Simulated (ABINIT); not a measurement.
# A GW run on Ca2Ge (Fm-3m) in ABINIT, with inputs changed, part 2 of 3

A base run on Ca2Ge (Fm-3m), then changed inputs.

ABINIT 10.8.3.22 (patched build); LDA and many-body steps on it, plane waves. Known limits of the many-body steps: not at the basis limit; exchange with frozen shells missing; mesh may overstate the screening; no spin-orbit coupling; coarse k mesh.

So far. Step 3 (Base): The gap on the mesh goes from 0.55 eV to 1.11 eV, a correction of +0.56 eV. Step 4 (Broadening of the poles): Against G0W0 in ABINIT (2×2×2 mesh, 48 bands, screening to 87.1 eV, Godby-Needs plasmon pole), the gap moves by +0.000 eV.

### Step 6. No symmetry in the self-energy

Level of this step: G0W0 on LDA, plane waves, norm-conserving pseudopotentials (ABINIT).

The input, run.abi:

```
acell 3*1.0 Angstrom
rprim 
  -0.000000000000 3.593705330000 3.593705330000
  3.593705330000 -0.000000000000 3.593705330000
  3.593705330000 3.593705330000 -0.000000000000
ntypat 2
znucl 20 32
natom 3
typat 1 1 2
xred 
  0.750000000000 0.750000000000 0.750000000000
  0.250000000000 0.250000000000 0.250000000000
  0.000000000000 0.000000000000 0.000000000000
pp_dirpath "pseudos"
pseudos "Ca.upf, Ge.upf"
ecut 35
ngkpt 2 2 2
nshiftk 1
shiftk 0 0 0
kptopt 1
chksymbreak 0
istwfk *1
occopt 1
irdwfk 1
optdriver 4
nband 48
gwcalctyp 0
ecutsigx 35
symsigma 0
nkptgw 2
kptgw 
  0.5000000000 0.5000000000 0.0000000000
  0.0000000000 0.0000000000 0.0000000000
bdgw 
  16 19
  15 20
ecuteps 3.2
irdscr 1
ppmodel 1
indata_prefix "in"
outdata_prefix "out"
tmpdata_prefix "tmp"
```

Started as:

```bash
> abinit run.abi > log
```

Output:

```text
.Version 10.8.3.22 of ABINIT. v10.8.2 released Aug 2026.

 Symmetries : space group Fm -3 m (#225); Bravais cF (face-center cubic)
[... echo of the input left out ...]
== DATASET  1 ==================================================================
-   mpi_nproc: 1, omp_nthreads: -1 (-1 if OMP is not activated)

--- !DatasetInfo
iteration_state: {dtset: 1, }
dimensions: {natom: 3, nkpt: 3, mband: 48, nsppol: 1, nspinor: 1, nspden: 1, mpw: 6230, }
cutoff_energies: {ecut:  35.0, pawecutdg:  -1.0, }
[...]
Band     E0 <VxcDFT>   SigX SigC(E0)      Z dSigC/dE  Sig(E)    E-E0       E
[...]
19   5.251 -11.827  -5.754  -3.910   0.772  -0.295 -10.157   1.670   6.921
       20   5.251 -11.827  -5.754  -3.904   0.772  -0.295 -10.153   1.674   6.925

== END DATASET(S) ==============================================================
================================================================================

 -outvars: echo values of variables after computation  --------
           etotal      0.0000000000E+00
            nband          48
             nkpt           3
          spgroup         225
 [... the other variables as echoed above ...]

 Calculation completed.
```

The job ended after 13 s (1 MPI rank of Arm Neoverse V1, shared host; peak memory 0.3 GiB).

Numbers from this step:

```
G0W0 gap on the points computed              : 1.105 eV
starting gap on the mesh                     : 0.5483 eV
k of the valence top                         : 0.5, 0.5, 0
k of the conduction bottom                   : 0.5, 0.5, 0
least direct G0W0 gap on the computed points : 1.105 eV
```

Against G0W0 in ABINIT (2×2×2 mesh, 48 bands, screening to 87.1 eV, Godby-Needs plasmon pole), the gap moves by −0.001 eV.

### Step 7. Exchange cutoff

run.abi: that of step 6 with these lines changed.

```diff
@@ -27,4 +27,4 @@
 gwcalctyp 0
-ecutsigx 35
-symsigma 0
+ecutsigx 10.5
+symsigma 1
 nkptgw 2
```

Started as:

```bash
> abinit run.abi > log
```

Output:

```text
.Version 10.8.3.22 of ABINIT. v10.8.2 released Aug 2026.

 Symmetries : space group Fm -3 m (#225); Bravais cF (face-center cubic)
[... echo of the input left out ...]
== DATASET  1 ==================================================================
-   mpi_nproc: 1, omp_nthreads: -1 (-1 if OMP is not activated)

--- !DatasetInfo
iteration_state: {dtset: 1, }
dimensions: {natom: 3, nkpt: 3, mband: 48, nsppol: 1, nspinor: 1, nspden: 1, mpw: 6230, }
cutoff_energies: {ecut:  35.0, pawecutdg:  -1.0, }
electrons: {nelect:   3.40000000E+01, charge:   0.00000000E+00, occopt:   1.00000000E+00, tsmear:   1.00000000E-02, }

 SIGMA: Calculation of the GW corrections

 Based on a program developped by R.W. Godby, V. Olevano, G. Onida, and L. Reining.
 Incorporated in ABINIT by V. Olevano, G.-M. Rignanese, and M. Torrent.
.Using double precision arithmetic ; gwpc =  8

[... cell and pseudopotentials left out ...]
--------------------------------------------------------------------------------

 ==== K-mesh for the wavefunctions ====
 Number of points in the irreducible wedge :     3
[... list of points left out ...]
 Together with 48 symmetry operations and time-reversal symmetry
 yields     8 points in the full Brillouin Zone.

 ==== Q-mesh for screening function ====
 Number of points in the irreducible wedge :     3
[... list of points left out ...]
 Together with 48 symmetry operations and time-reversal symmetry
 yields     8 points in the full Brillouin Zone.

 vcoul_init : cutoff-mode = AUXILIARY_FUNCTION
 q-points for optical limit:   1
     1)      0.000010    0.000020    0.000030
 setmesh: FFT mesh size selected  =    40x   40x   40
          total number of points  =        64000

 Number of electrons calculated from density =   34.0000; Expected =   34.0000
[...]
number of omega for Sigma on real axis              0
 max omega for Sigma on real axis  [eV]           0.00
 zcut for avoiding poles [eV]                     0.10

 EPSILON^-1 parameters (SCR file):
 dimension of the eps^-1 matrix on file            169
 dimension of the eps^-1 matrix used               169
 number of plane-waves for wavefunctions          6183
 number of bands                                    48
 number of q-points in IBZ                           3
 number of frequencies                               2
 number of real frequencies                          1
 number of imag frequencies                          1

 matrix elements of self-energy operator (all in [eV])

 Perturbative Calculation

--- !SelfEnergy_ee
iteration_state: {dtset: 1, }
kpoint     : [   0.500,    0.500,    0.000, ]
spin       : 1
KS_gap     :    0.548
QP_gap     :    1.102
Delta_QP_KS:    0.554
data: !SigmaeeData |
     Band     E0 <VxcDFT>   SigX SigC(E0)      Z dSigC/dE  Sig(E)    E-E0       E
       16   3.440 -10.703 -12.301   1.918   0.774  -0.292 -10.455   0.248   3.688
       17   3.440 -10.703 -12.301   1.918   0.774  -0.292 -10.455   0.248   3.688
       18   3.988  -8.170  -3.833  -3.317   0.786  -0.272  -7.368   0.802   4.790
[...]
--- !SelfEnergy_ee
iteration_state: {dtset: 1, }
kpoint     : [   0.000,    0.000,    0.000, ]
spin       : 1
KS_gap     :    1.561
QP_gap     :    1.814
Delta_QP_KS:    0.253
data: !SigmaeeData |
     Band     E0 <VxcDFT>   SigX SigC(E0)      Z dSigC/dE  Sig(E)    E-E0       E
[...]
19   5.251 -11.827  -5.619  -3.907   0.772  -0.295 -10.051   1.776   7.028
       20   5.251 -11.827  -5.619  -3.907   0.772  -0.295 -10.051   1.776   7.028

== END DATASET(S) ==============================================================
================================================================================

 -outvars: echo values of variables after computation  --------
           etotal      0.0000000000E+00
            nband          48
             nkpt           3
          spgroup         225
 [... the other variables as echoed above ...]

 Calculation completed.
```

Elapsed: 6.2 s, on 1 MPI rank; peak memory 0.25 GiB.

This step gave:

| Item | Value |
| --- | --- |
| G0W0 gap on the points computed | 1.102 eV |
| starting gap on the mesh | 0.5483 eV |
| k of the valence top | 0.5, 0.5, 0 |
| k of the conduction bottom | 0.5, 0.5, 0 |
| Z at the valence top | 0.774 |
| Z at the conduction bottom | 0.786 |
| least direct G0W0 gap on the computed points | 1.102 eV |

### Step 8. Smaller part of the screening matrix

run.abi: that of step 7 with these lines changed.

```diff
@@ -27,3 +27,3 @@
 gwcalctyp 0
-ecutsigx 10.5
+ecutsigx 35
 symsigma 1
@@ -36,3 +36,3 @@
   15 20
-ecuteps 3.2
+ecuteps 0.8
 irdscr 1
```

Started as:

```bash
> abinit run.abi > log
```

Output:

```text
.Version 10.8.3.22 of ABINIT. v10.8.2 released Aug 2026.

 Symmetries : space group Fm -3 m (#225); Bravais cF (face-center cubic)
[... echo of the input left out ...]
== DATASET  1 ==================================================================
-   mpi_nproc: 1, omp_nthreads: -1 (-1 if OMP is not activated)

--- !DatasetInfo
iteration_state: {dtset: 1, }
dimensions: {natom: 3, nkpt: 3, mband: 48, nsppol: 1, nspinor: 1, nspden: 1, mpw: 6230, }
cutoff_energies: {ecut:  35.0, pawecutdg:  -1.0, }
electrons: {nelect:   3.40000000E+01, charge:   0.00000000E+00, occopt:   1.00000000E+00, tsmear:   1.00000000E-02, }

 SIGMA: Calculation of the GW corrections

 Based on a program developped by R.W. Godby, V. Olevano, G. Onida, and L. Reining.
 Incorporated in ABINIT by V. Olevano, G.-M. Rignanese, and M. Torrent.
.Using double precision arithmetic ; gwpc =  8

[... cell and pseudopotentials left out ...]
--------------------------------------------------------------------------------

 ==== K-mesh for the wavefunctions ====
 Number of points in the irreducible wedge :     3
[... list of points left out ...]
 Together with 48 symmetry operations and time-reversal symmetry
 yields     8 points in the full Brillouin Zone.

 ==== Q-mesh for screening function ====
 Number of points in the irreducible wedge :     3
[... list of points left out ...]
 Together with 48 symmetry operations and time-reversal symmetry
 yields     8 points in the full Brillouin Zone.

 vcoul_init : cutoff-mode = AUXILIARY_FUNCTION
 q-points for optical limit:   1
     1)      0.000010    0.000020    0.000030
 setmesh: FFT mesh size selected  =    54x   54x   54
          total number of points  =       157464

 Number of electrons calculated from density =   34.0000; Expected =   34.0000
[...]
number of omega for Sigma on real axis              0
 max omega for Sigma on real axis  [eV]           0.00
 zcut for avoiding poles [eV]                     0.10

 EPSILON^-1 parameters (SCR file):
 dimension of the eps^-1 matrix on file            169
 dimension of the eps^-1 matrix used                15
 number of plane-waves for wavefunctions          6183
 number of bands                                    48
 number of q-points in IBZ                           3
 number of frequencies                               2
 number of real frequencies                          1
 number of imag frequencies                          1

 matrix elements of self-energy operator (all in [eV])

 Perturbative Calculation

--- !SelfEnergy_ee
iteration_state: {dtset: 1, }
kpoint     : [   0.500,    0.500,    0.000, ]
spin       : 1
KS_gap     :    0.548
QP_gap     :    0.989
Delta_QP_KS:    0.440
data: !SigmaeeData |
     Band     E0 <VxcDFT>   SigX SigC(E0)      Z dSigC/dE  Sig(E)    E-E0       E
       16   3.440 -10.703 -12.366   2.007   0.789  -0.267 -10.431   0.272   3.711
       17   3.440 -10.703 -12.366   2.007   0.789  -0.267 -10.431   0.272   3.711
       18   3.988  -8.170  -3.892  -3.377   0.791  -0.264  -7.458   0.712   4.700
[...]
--- !SelfEnergy_ee
iteration_state: {dtset: 1, }
kpoint     : [   0.000,    0.000,    0.000, ]
spin       : 1
KS_gap     :    1.561
QP_gap     :    1.703
Delta_QP_KS:    0.142
data: !SigmaeeData |
     Band     E0 <VxcDFT>   SigX SigC(E0)      Z dSigC/dE  Sig(E)    E-E0       E
[...]
19   5.251 -11.827  -5.754  -3.836   0.784  -0.276 -10.075   1.752   7.004
       20   5.251 -11.827  -5.754  -3.836   0.784  -0.276 -10.075   1.752   7.004

== END DATASET(S) ==============================================================
================================================================================

 -outvars: echo values of variables after computation  --------
           etotal      0.0000000000E+00
            nband          48
             nkpt           3
          spgroup         225
 [... the other variables as echoed above ...]

 Calculation completed.
```

Run time: 4.7 s. Hardware: 1 MPI rank; peak memory 0.29 GiB.

This step gave:

```yaml
g0w0_gap_on_the_points_computed: 0.9890 eV
starting_gap_on_the_mesh: 0.5483 eV
k_of_the_valence_top: 0.5, 0.5, 0
k_of_the_conduction_bottom: 0.5, 0.5, 0
z_at_the_valence_top: 0.789
z_at_the_conduction_bottom: 0.791
least_direct_g0w0_gap_on_the_computed_points: 0.9890 eV
```

### Step 9. A keyword of another program

run.abi: that of step 8 with these lines changed.

```diff
@@ -36,5 +36,6 @@
   15 20
-ecuteps 0.8
+ecuteps 3.2
 irdscr 1
 ppmodel 1
+ecut_chi 100
 indata_prefix "in"
```

Started as:

```bash
> abinit run.abi > log
```

Output:

```text
.Version 10.8.3.22 of ABINIT. v10.8.2 released Aug 2026.

 Symmetries : space group Fm -3 m (#225); Bravais cF (face-center cubic)
================================================================================
 Values of the parameters that define the memory need of the present run
     intxc =       0    ionmov =       0      iscf =       7    lmnmax =       6
     lnmax =       6     mgfft =      54  mpssoang =       3    mqgrid =    3001
     natom =       3  nloc_mem =       1    nspden =       1   nspinor =       1
    nsppol =       1      nsym =      48    n1xccc =    2501    ntypat =       2
    occopt =       1   xclevel =       1
-    mband =          48        mffmem =           1         mkmem =           3
       mpw =        6230          nfft =      157464          nkpt =           3
================================================================================
  Rough estimation (10% accuracy) of disk space for files :
================================================================================

--------------------------------------------------------------------------------
------------- Echo of variables that govern the present computation ------------
--------------------------------------------------------------------------------
 -outvars: echo values of preprocessed input variables --------
            acell      1.8897261259E+00  1.8897261259E+00  1.8897261259E+00 Bohr

             bdgw          16      19      15      20
      chksymbreak           0
             ecut      3.50000000E+01 Hartree
          ecuteps      3.20000000E+00 Hartree
         ecutsigx      3.50000000E+01 Hartree
          ecutwfn      3.50000000E+01 Hartree
-          fftalg         112
           irdscr           1
           irdwfk           1

[...]
ngfft          54      54      54
             nkpt           3
           nkptgw           2
           npweps         169
          npwsigx        6183
           npwwfn        6183
             nsym          48
           ntypat           2
              occ      2.000000  2.000000  2.000000  2.000000  2.000000  2.000000
                       2.000000  2.000000  2.000000  2.000000  2.000000  2.000000
                       2.000000  2.000000  2.000000  2.000000  2.000000  0.000000
                       0.000000  0.000000  0.000000  0.000000  0.000000  0.000000
                       0.000000  0.000000  0.000000  0.000000  0.000000  0.000000
                       0.000000  0.000000  0.000000  0.000000  0.000000  0.000000
                       0.000000  0.000000  0.000000  0.000000  0.000000  0.000000
                       0.000000  0.000000  0.000000  0.000000  0.000000  0.000000
        optdriver           4
            rprim     -0.0000000000E+00  3.5937053300E+00  3.5937053300E+00
                       3.5937053300E+00 -0.0000000000E+00  3.5937053300E+00
                       3.5937053300E+00  3.5937053300E+00 -0.0000000000E+00
          spgroup         225

             xred      7.5000000000E-01  7.5000000000E-01  7.5000000000E-01
                       2.5000000000E-01  2.5000000000E-01  2.5000000000E-01
                       0.0000000000E+00  0.0000000000E+00  0.0000000000E+00
            znucl       20.00000   32.00000

================================================================================

 chkinp: Checking input parameters for consistency.

--- !ERROR
message: |
    Found token: `ECUT_CHI` in the input file.
    This name is not one of the registered input variable names (see
    Action: check your input file. Perhaps you mistyped the input variable,
    or specified "img", although this was not permitted for this input variable.

--- from the log ---
Found token: `ECUT_CHI` in the input file.
    This name is not one of the registered input variable names (see
    Action: check your input file. Perhaps you mistyped the input variable,
    or specified "img", although this was not permitted for this input variable.
```

Elapsed: 0.22 s, on 1 MPI rank; peak memory 0.05 GiB.

The run stopped with an error after 0.22 s.

The program's words: Found token: `ECUT_CHI` in the input file. This name is not one of the registered input variable names (see Action: check your input file. Perhaps you mistyped the input variable, or specified "img", although this was not permitted for this input variable.

The fault put into this input: a keyword of another program.

(Continued in part 3 of 3.)

[Paths, hosts, dates, memory and timing lines, banners, echoed tables and standing remarks are left out of the program output.]

[Logs are printed without paths, hosts, clocks, repeated set-up lines and the standing remarks that a program may print on its own settings, such as how far it seeks lower states.]

[Runs of the session that timed out or met a known fault of the program may be left out.]

[Hosts, paths, dates, database ids (printed as entryN), source tags and the programs' standing remarks are cut or masked in the printed files.]

[G0W0 gaps are taken among the corrected bands and points alone; a level outside them can change the order at an edge.]

[Where the unnamed code stands beside ABINIT at settings called matched, ABINIT's density can come from a denser mesh and the files from another edition; pairs whose starting gaps differed by over 0.03 eV were left out, so agreement reads better than it is.]
